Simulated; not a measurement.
The system is EuAgAs, space group P6_3/mmc.

It takes space group P6_3/mmc (No. 194, hexagonal). The conventional cell has a = 4.516 Å, b = 4.516 Å, c = 8.107 Å, α = 90.00°, β = 90.00°, γ = 120.00°. Nearest to Eu lie 6 As at 3.30 Å and 6 Ag at 3.30 Å. Nearest to Ag lie 3 As at 2.61 Å and 6 Eu at 3.30 Å. Nearest to As lie 3 Ag at 2.61 Å and 6 Eu at 3.30 Å. Farther neighbours are not listed.

```
Eu Ag As
1.0
     4.51600    0.00000    0.00000
    -2.25800    3.91097    0.00000
     0.00000    0.00000    8.10700
Eu Ag As
2 2 2
Direct
  0.00000 0.00000 0.00000
  0.00000 0.00000 0.50000
  0.33333 0.66667 0.75000
  0.66667 0.33333 0.25000
  0.33333 0.66667 0.25000
  0.66667 0.33333 0.75000
```

Computed with an electronic-structure code: PBEsol with U = 6 eV on Eu f; plane-wave spin-polarised DFT, collinear, default PAW files, self-consistent single point. Run with cutoff 420 eV, 10×10×6 k-mesh, Fermi-Dirac occupations, smearing width 0.1 eV, initial order antiferro +-, supercell matrix ([1, 0, 0], [0, 1, 0], [0, 0, 1]), start orbitals atoms, PAW set soft 2, starting moments 7 -7 0 0 0 0 μB. Functional: PBEsol with U = 6 eV on Eu f. The cell is a database entry; whether it is the phase that this substance takes at low temperature was not checked, so the results belong to this structure alone. The 4f shell is half filled, so it carries no orbital moment to first order.

**Question.** What does the calculation give for the site moment?

By Hund's rule a half-filled 4f shell holds seven parallel spins, so Eu carries about 7 μB. Opposed moments of equal size cancel, so the cell has no net moment. Symmetry leaves 3 kinds of site among the 6 atoms, and equivalent atoms carry values of equal size. Of the site moment by atom, the largest in size is 6.94 μB, on Eu1.

Site moment by atom:

| atom | site moment (μB) |
| --- | --- |
| Eu1 | 6.94 |
| Eu2 | -6.94 |
| Ag3 | 0.00 |
| Ag4 | 0.00 |
| As5 | 0.00 |
| As6 | 0.00 |

Run time: 53 s on 4 threads of Arm Neoverse V2, shared host (SCF, PBEsol+U, spin-polarised, EuAgAs, 6 atoms, k-mesh 10×10×6, cutoff 420 eV).

[Logs and program files are shortened in this print: banners, set-up blocks, solver, clock and traceback lines can be left out without a mark of their own.]

[Logs are printed without paths, hosts, clocks, repeated set-up lines and the standing remarks that a program may print on its own settings, such as how far it seeks lower states.]

[Hosts, paths, dates, database ids (printed as entryN), source tags and the programs' standing remarks are cut or masked in the printed files.]

[Where a cell is said to come from a database of computed structures, the database is the Materials Project.]
